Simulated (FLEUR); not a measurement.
# How the ratio c/a moves the moments of FeCo (Wairauite), part 2 of 2

Wanted: the trend of the moments of FeCo (Wairauite) with the ratio c/a.

FLEUR MaX-R8.1; PBE; all-electron FLAPW, Dirac cores, scalar-relativistic bands.

So far, largest spin moment in the muffin-tin sphere (μB): step 2 (factor 1, start ferro ++) 2.85; step 3 (factor 1, start antiferro q=(0,1/2,1/2) +-+-) 2.76.

### Step 4. Factor 1.1, start ferro ++

The farthest finished point is shown in full.

The k list default-1 (kpts.xml, not shown) is a Γ-centred 10×10×10 mesh.

File inp.xml:

```
<?xml version="1.0" encoding="UTF-8" standalone="no"?>
<fleurInput fleurInputVersion="0.39">
   <comment>
      FeCo
   </comment>
   <calculationSetup>
      <cutoffs Kmax="3.6" Gmax="10.8" GmaxXC="10.8" numbands="0"/>
      <scfLoop itmax="110" minDistance="0.00002" maxIterBroyd="15" imix="Anderson" alpha="0.05" precondParam="0.0" spinf="2.0" sdNocoIR="T"/>
      <coreElectrons ctail="T" frcor="F" kcrel="0" coretail_lmax="0"/>
      <xcFunctional name="pbe" relativisticCorrections="F"/>
      <magnetism jspins="2"/>
      <soc l_soc="F" theta="0.0" phi="0.0" spav="F"/>
      <expertModes spex="0" secvar="F"/>
      <geometryOptimization l_f="F" forcealpha="1.0" forcemix="BFGS" epsdisp="0.00001" epsforce="0.00001"/>
      <ldaU l_linMix="F" mixParam="0.05" spinf="1.0"/>
   </calculationSetup>
   <cell>
      <bzIntegration valenceElectrons="33.0" mode="hist" fermiSmearingEnergy="0.00183747">
         <kPointListSelection listName="default-1"/>
         <xi:include xmlns:xi="http://www.w3.org/2001/XInclude" href="kpts.xml"> </xi:include>
      </bzIntegration>
      <xi:include xmlns:xi="http://www.w3.org/2001/XInclude" href="sym.xml"> </xi:include>
      <bulkLattice scale="1.0">
         <bravaisMatrix>
            <row-1>    5.1476944988135145     0.0000000000000000     0.0000000000000000</row-1>
            <row-2>    0.0000000000000000     5.1476944988135145     0.0000000000000000</row-2>
            <row-3>    0.0000000000000000     0.0000000000000000     5.9388422917804196</row-3>
         </bravaisMatrix>
      </bulkLattice>
   </cell>
   <atomSpecies>
      <species name="Iron (Fe) 2.801" element="Fe" atomicNumber="26">
         <mtSphere radius="2.28" gridPoints="753" logIncrement="0.016"/>
         <atomicCutoffs lmax="8" lnonsphr="6"/>
         <electronConfig flipSpins="F">
            <coreConfig>(1s1/2) (2s1/2) (2p1/2) (2p3/2)</coreConfig>
            <valenceConfig>(3s1/2) (3p1/2) (3p3/2) (4s1/2) (3d3/2) (3d5/2)</valenceConfig>
            <stateOccupation state="(3d3/2)" spinUp="1.4005" spinDown="0.9995"/>
            <stateOccupation state="(3d5/2)" spinUp="3.0" spinDown="0.6"/>
         </electronConfig>
         <energyParameters s="4" p="4" d="3" f="4"/>
         <lo type="SCLO" l="0" n="3" eDeriv="0"/>
         <lo type="SCLO" l="1" n="3" eDeriv="0"/>
      </species>
      <species name="Cobalt (Co2.000" element="Co" atomicNumber="27">
         <mtSphere radius="2.28" gridPoints="753" logIncrement="0.016"/>
         <atomicCutoffs lmax="8" lnonsphr="6"/>
         <electronConfig flipSpins="F">
            <coreConfig>(1s1/2) (2s1/2) (2p1/2) (2p3/2)</coreConfig>
            <valenceConfig>(3s1/2) (3p1/2) (3p3/2) (4s1/2) (3d3/2) (3d5/2)</valenceConfig>
            <stateOccupation state="(3d3/2)" spinUp="1.5" spinDown="1.3"/>
            <stateOccupation state="(3d5/2)" spinUp="3.0" spinDown="1.2"/>
         </electronConfig>
         <energyParameters s="4" p="4" d="3" f="4"/>
         <lo type="SCLO" l="0" n="3" eDeriv="0"/>
         <lo type="SCLO" l="1" n="3" eDeriv="0"/>
      </species>
   </atomSpecies>
   <atomGroups>
      <atomGroup species="Iron (Fe) 2.801">
         <relPos label="                   1">1.000/2.000 1.000/2.000 1.000/2.000</relPos>
         <force calculate="T" relaxXYZ="TTT"/>
      </atomGroup>
      <atomGroup species="Cobalt (Co2.000">
         <relPos label="                   2">.0000000000 .0000000000 .0000000000</relPos>
         <force calculate="T" relaxXYZ="TTT"/>
      </atomGroup>
   </atomGroups>
   <output dos="F" band="F" slice="F">
      <bandDOS minEnergy="-.5*Htr" maxEnergy="0.5*Htr" sigma="0.015" storeEVData="T"/>
      <plotting iplot="0" polar="F">
         <plot TwoD="T" vec1="  1.0  0.0  0.0" vec2="  0.0  1.0  0.0" vec3="  0.0  0.0  1.0" zero="  0.0  0.0  0.0" file="plot"/>
      </plotting>
      <moessbauerParams electricFieldGradient="F" isomerShift="F" coreHyperfine="F" valenceHyperfine="F"/>
   </output>
</fleurInput>
```

File crystal.txt:

```
FeCo
&input film=F cartesian=F /
2.72404261750  0.00000000000  0.00000000000
0.00000000000  2.72404261750  0.00000000000
0.00000000000  0.00000000000  3.14270000000
1.8897261246
1.0 1.0 1.0

2
26 0.50000000000  0.50000000000  0.50000000000 : 2.801
27 0.00000000000  0.00000000000  0.00000000000 : 2.000

&kpt div1=10 div2=10 div3=10 gamma=T /
```

Started as:

```console
$ OMP_NUM_THREADS=1 inpgen -f crystal.txt > inpgen.log  # inp.xml is then edited as shown
$ OMP_NUM_THREADS=1 mpirun -n 4 fleur_MPI > fleur.log
```

Output:

```text
[banner, memory and clock lines left out]
Welcome to FLEUR        (www.flapw.de)
      MaX-Release 8.1          (www.max-centre.eu)

 ========== k-point set info ==========
 Selected k-point list: default-1
 k-point list type: mesh
 0 x 0 x 0
 Number of k points: 128

 [... set-up left out ...]
 Iteration:     1   Distance:      16.57670452 me/bohr^3
 Iteration:     2   Distance:      10.33354953 me/bohr^3
 Iteration:     3   Distance:       9.76906709 me/bohr^3
 Iteration:     4   Distance:       7.32932531 me/bohr^3
 Iteration:     5   Distance:       1.74345841 me/bohr^3
[...]
<sumOfEigenvalues value="    -1538.3517103807">
               <coreElectrons value="-1510.1843718725"/>
               <valenceElectrons value="-28.1673385082"/>
            </sumOfEigenvalues>
         [... left out ...]
            <freeEnergy value="-2666.2805477792"/>
            <extrapolationTo0K value="-2666.2802840958"/>
         </totalEnergy>
         <densityConvergence units="me/bohr^3">
            <chargeDensity spin="1" distance="0.0000017603"/>
            <chargeDensity spin="2" distance="0.0000021031"/>
            <overallChargeDensity distance="0.0000030980"/>
            <spinDensity distance="0.0000023338"/>
         </densityConvergence>
      </iteration>
```

Run time: 19 s. Hardware: 4 MPI ranks of Arm Neoverse V1, shared host; peak memory 0.21 GiB.

Spin moment in the muffin-tin sphere by atom:

| atom | spin moment in the muffin-tin sphere (μB) |
| --- | --- |
| Fe1 | 2.76 |
| Co2 | 1.75 |

Read from the output:

| Property | Result |
| --- | --- |
| free energy | -72553.1898 eV |
| program's band gap on this mesh (in a metal only a level spacing) | 0.006021 eV |
| magnetization | 4.393 μB |
| final state | ferromagnetic |

After 23 cycles the largest moment stands at 2.76 μB.

### Step 5. Factor 1.1, start antiferro q=(0,1/2,1/2) +-+-

The k list default-1 (kpts.xml, not shown) is a Γ-centred 10×5×10 mesh.

Changes to inp.xml since step 4:

```diff
@@ -17,3 +17,3 @@
    <cell>
-      <bzIntegration valenceElectrons="33.0" mode="hist" fermiSmearingEnergy="0.00183747">
+      <bzIntegration valenceElectrons="66.0" mode="hist" fermiSmearingEnergy="0.00183747">
          <kPointListSelection listName="default-1"/>
@@ -25,4 +25,4 @@
             <row-1>    5.1476944988135145     0.0000000000000000     0.0000000000000000</row-1>
-            <row-2>    0.0000000000000000     5.1476944988135145     0.0000000000000000</row-2>
-            <row-3>    0.0000000000000000     0.0000000000000000     5.9388422917804196</row-3>
+            <row-2>    0.0000000000000000    10.2953889974380566     0.0000000000000000</row-2>
+            <row-3>    0.0000000000000000     5.1476944988135145     5.9388422917804196</row-3>
          </bravaisMatrix>
@@ -39,2 +39,15 @@
             <stateOccupation state="(3d5/2)" spinUp="3.0" spinDown="0.6"/>
+         </electronConfig>
+         <energyParameters s="4" p="4" d="3" f="4"/>
+         <lo type="SCLO" l="0" n="3" eDeriv="0"/>
+         <lo type="SCLO" l="1" n="3" eDeriv="0"/>
+      </species>
+      <species name="Iron (Fe) -2.801" element="Fe" atomicNumber="26">
+         <mtSphere radius="2.28" gridPoints="753" logIncrement="0.016"/>
+         <atomicCutoffs lmax="8" lnonsphr="6"/>
+         <electronConfig flipSpins="F">
+            <coreConfig>(1s1/2) (2s1/2) (2p1/2) (2p3/2)</coreConfig>
+            <valenceConfig>(3s1/2) (3p1/2) (3p3/2) (4s1/2) (3d3/2) (3d5/2)</valenceConfig>
+            <stateOccupation state="(3d3/2)" spinUp="0.9995" spinDown="1.4005"/>
+            <stateOccupation state="(3d5/2)" spinUp="0.6" spinDown="3.0"/>
          </electronConfig>
@@ -57,2 +70,15 @@
       </species>
+      <species name="Cobalt (Co-2.000" element="Co" atomicNumber="27">
+         <mtSphere radius="2.28" gridPoints="753" logIncrement="0.016"/>
+         <atomicCutoffs lmax="8" lnonsphr="6"/>
+         <electronConfig flipSpins="F">
+            <coreConfig>(1s1/2) (2s1/2) (2p1/2) (2p3/2)</coreConfig>
+            <valenceConfig>(3s1/2) (3p1/2) (3p3/2) (4s1/2) (3d3/2) (3d5/2)</valenceConfig>
+            <stateOccupation state="(3d3/2)" spinUp="1.3" spinDown="1.5"/>
+            <stateOccupation state="(3d5/2)" spinUp="1.2" spinDown="3.0"/>
+         </electronConfig>
+         <energyParameters s="4" p="4" d="3" f="4"/>
+         <lo type="SCLO" l="0" n="3" eDeriv="0"/>
+         <lo type="SCLO" l="1" n="3" eDeriv="0"/>
+      </species>
    </atomSpecies>
@@ -60,3 +86,7 @@
       <atomGroup species="Iron (Fe) 2.801">
-         <relPos label="                   1">1.000/2.000 1.000/2.000 1.000/2.000</relPos>
+         <relPos label="                   1">1.000/2.000 .0000000000 1.000/2.000</relPos>
+         <force calculate="T" relaxXYZ="TTT"/>
+      </atomGroup>
+      <atomGroup species="Iron (Fe) -2.801">
+         <relPos label="                   2">1.000/2.000 1.000/2.000 1.000/2.000</relPos>
          <force calculate="T" relaxXYZ="TTT"/>
@@ -64,3 +94,7 @@
       <atomGroup species="Cobalt (Co2.000">
-         <relPos label="                   2">.0000000000 .0000000000 .0000000000</relPos>
+         <relPos label="                   3">.0000000000 .0000000000 .0000000000</relPos>
+         <force calculate="T" relaxXYZ="TTT"/>
+      </atomGroup>
+      <atomGroup species="Cobalt (Co-2.000">
+         <relPos label="                   4">.0000000000 1.000/2.000 .0000000000</relPos>
          <force calculate="T" relaxXYZ="TTT"/>
```

File crystal.txt:

```
FeCo
&input film=F cartesian=F /
2.72404261750  0.00000000000  0.00000000000
0.00000000000  5.44808523490  0.00000000000
0.00000000000  2.72404261750  3.14270000000
1.8897261246
1.0 1.0 1.0

4
26 0.50000000000  0.00000000000  0.50000000000 : 2.801
26 0.50000000000  0.50000000000  0.50000000000 : -2.801
27 0.00000000000  0.00000000000  0.00000000000 : 2.000
27 0.00000000000  0.50000000000  0.00000000000 : -2.000

&kpt div1=10 div2=5 div3=10 gamma=T /
```

Output:

```text
[banner, memory and clock lines left out]
Welcome to FLEUR        (www.flapw.de)
      MaX-Release 8.1          (www.max-centre.eu)

 ========== k-point set info ==========
 Selected k-point list: default-1
 k-point list type: mesh
 10 x 5 x 10
 Number of k points: 156

 [... set-up left out ...]
 Iteration:     1   Distance:      20.53724964 me/bohr^3
 Iteration:     2   Distance:      12.80210863 me/bohr^3
 Iteration:     3   Distance:      12.96806347 me/bohr^3
 Iteration:     4   Distance:       9.74413869 me/bohr^3
 Iteration:     5   Distance:      10.46181374 me/bohr^3
[...]
<sumOfEigenvalues value="    -3076.8608904220">
               <coreElectrons value="-3020.5288566651"/>
               <valenceElectrons value="-56.3320337568"/>
            </sumOfEigenvalues>
         [... left out ...]
            <freeEnergy value="-5332.5255770265"/>
            <extrapolationTo0K value="-5332.5245043934"/>
         </totalEnergy>
         <densityConvergence units="me/bohr^3">
            <chargeDensity spin="1" distance="0.0152231626"/>
            <chargeDensity spin="2" distance="0.0125011015"/>
            <overallChargeDensity distance="0.0141822206"/>
            <spinDensity distance="0.0239772613"/>
         </densityConvergence>
      </iteration>
```

It took 7.5 min on 4 MPI ranks; peak memory 0.37 GiB.

The run stopped without converging, so none of its numbers is a property of the system.

After 110 cycles the density distance stands at 0.024 me/bohr³, above the threshold of 2e-05.

### Step 6. All points

In all 18 runs were made at the factors 0.9, 0.93, 0.96, 0.98, 1, 1.02, 1.04, 1.07 and 1.1, of which 16 converged. The tables hold the factors at which the parallel start converged, and CPU times count converged runs alone. Differences are of free energies.

Final states:

| factor on c at fixed volume | ferro ++ | antiferro q=(0,1/2,1/2) +-+- | CPU time (s) |
| --- | --- | --- | --- |
| 0.9 | ferromagnetic | - | 67.06 |
| 0.93 | ferromagnetic | antiferromagnetic | 1189 |
| 0.96 | ferromagnetic | antiferromagnetic | 848.8 |
| 0.98 | ferromagnetic | antiferromagnetic | 788.7 |
| 1 | ferromagnetic | antiferromagnetic | 731.1 |
| 1.02 | ferromagnetic | antiferromagnetic | 771.1 |
| 1.04 | ferromagnetic | antiferromagnetic | 828.2 |
| 1.07 | ferromagnetic | antiferromagnetic | 1224 |
| 1.1 | ferromagnetic | - | 74.9 |

Energy over the lowest point, ferro ++ against factor on c at fixed volume:

| factor on c at fixed volume | energy over the lowest point, ferro ++ (meV a primitive cell) |
| --- | --- |
| 0.9000 | 144 |
| 0.9300 | 69.9 |
| 0.9600 | 22.7 |
| 0.9800 | 5.47 |
| 1.0000 | 0 |
| 1.0200 | 4.01 |
| 1.0400 | 19.3 |
| 1.0700 | 49.1 |
| 1.1000 | 86.4 |

Largest sphere moment against factor on c at fixed volume:

| factor on c at fixed volume | ferro ++ (μB) | antiferro q=(0,1/2,1/2) +-+- (μB) |
| --- | --- | --- |
| 0.9000 | 2.76 | - |
| 0.9300 | 2.78 | 2.71 |
| 0.9600 | 2.83 | 2.75 |
| 0.9800 | 2.85 | 2.76 |
| 1.0000 | 2.85 | 2.76 |
| 1.0200 | 2.85 | 2.75 |
| 1.0400 | 2.83 | 2.73 |
| 1.0700 | 2.80 | 2.70 |
| 1.1000 | 2.76 | - |

Table of net moment, ferro ++ by factor on c at fixed volume:

| factor on c at fixed volume | net moment, ferro ++ (μB a primitive cell) |
| --- | --- |
| 0.9000 | 4.36 |
| 0.9300 | 4.40 |
| 0.9600 | 4.51 |
| 0.9800 | 4.55 |
| 1.0000 | 4.56 |
| 1.0200 | 4.55 |
| 1.0400 | 4.52 |
| 1.0700 | 4.47 |
| 1.1000 | 4.39 |

The energy less that of the parallel start, antiferro q=(0,1/2,1/2) +-+- by factor on c at fixed volume:

| factor on c at fixed volume | energy less that of the parallel start, antiferro q=(0,1/2,1/2) +-+- (meV a seeded atom) |
| --- | --- |
| 0.9000 | - |
| 0.9300 | 244 |
| 0.9600 | 270 |
| 0.9800 | 284 |
| 1.0000 | 291 |
| 1.0200 | 291 |
| 1.0400 | 285 |
| 1.0700 | 267 |
| 1.1000 | - |

### Step 7. What came out

```
largest moment, parallel start                             : 2.76 μB at 0.9, 2.76 μB at 1.1
net moment, parallel start                                 : 4.36 to 4.39 μB a primitive cell
start antiferro q=(0,1/2,1/2) +-+- less the parallel start : +244.0 meV at 0.93, +267.3 meV at 1.07, a seeded atom
```

What this shows: The largest moment of the parallel start goes from 2.76 μB at 0.9 to 2.76 μB at 1.1. Its energy is least at 1 of the points run. The start antiferro q=(0,1/2,1/2) +-+- lies over the parallel start at every point where both finished. The opposed order is one of several, taken for its small cell; another can lie lower, so the scan does not name the ground state. Atoms were not relaxed at any point.

[Logs and program files are shortened in this print: banners, set-up blocks, solver, clock and traceback lines can be left out without a mark of their own.]

[Logs are printed without paths, hosts, clocks, repeated set-up lines and the standing remarks that a program may print on its own settings, such as how far it seeks lower states.]

[Hosts, paths, dates, database ids (printed as entryN), source tags and the programs' standing remarks are cut or masked in the printed files.]

[Where a cell is said to come from a database of computed structures, the database is the Materials Project.]
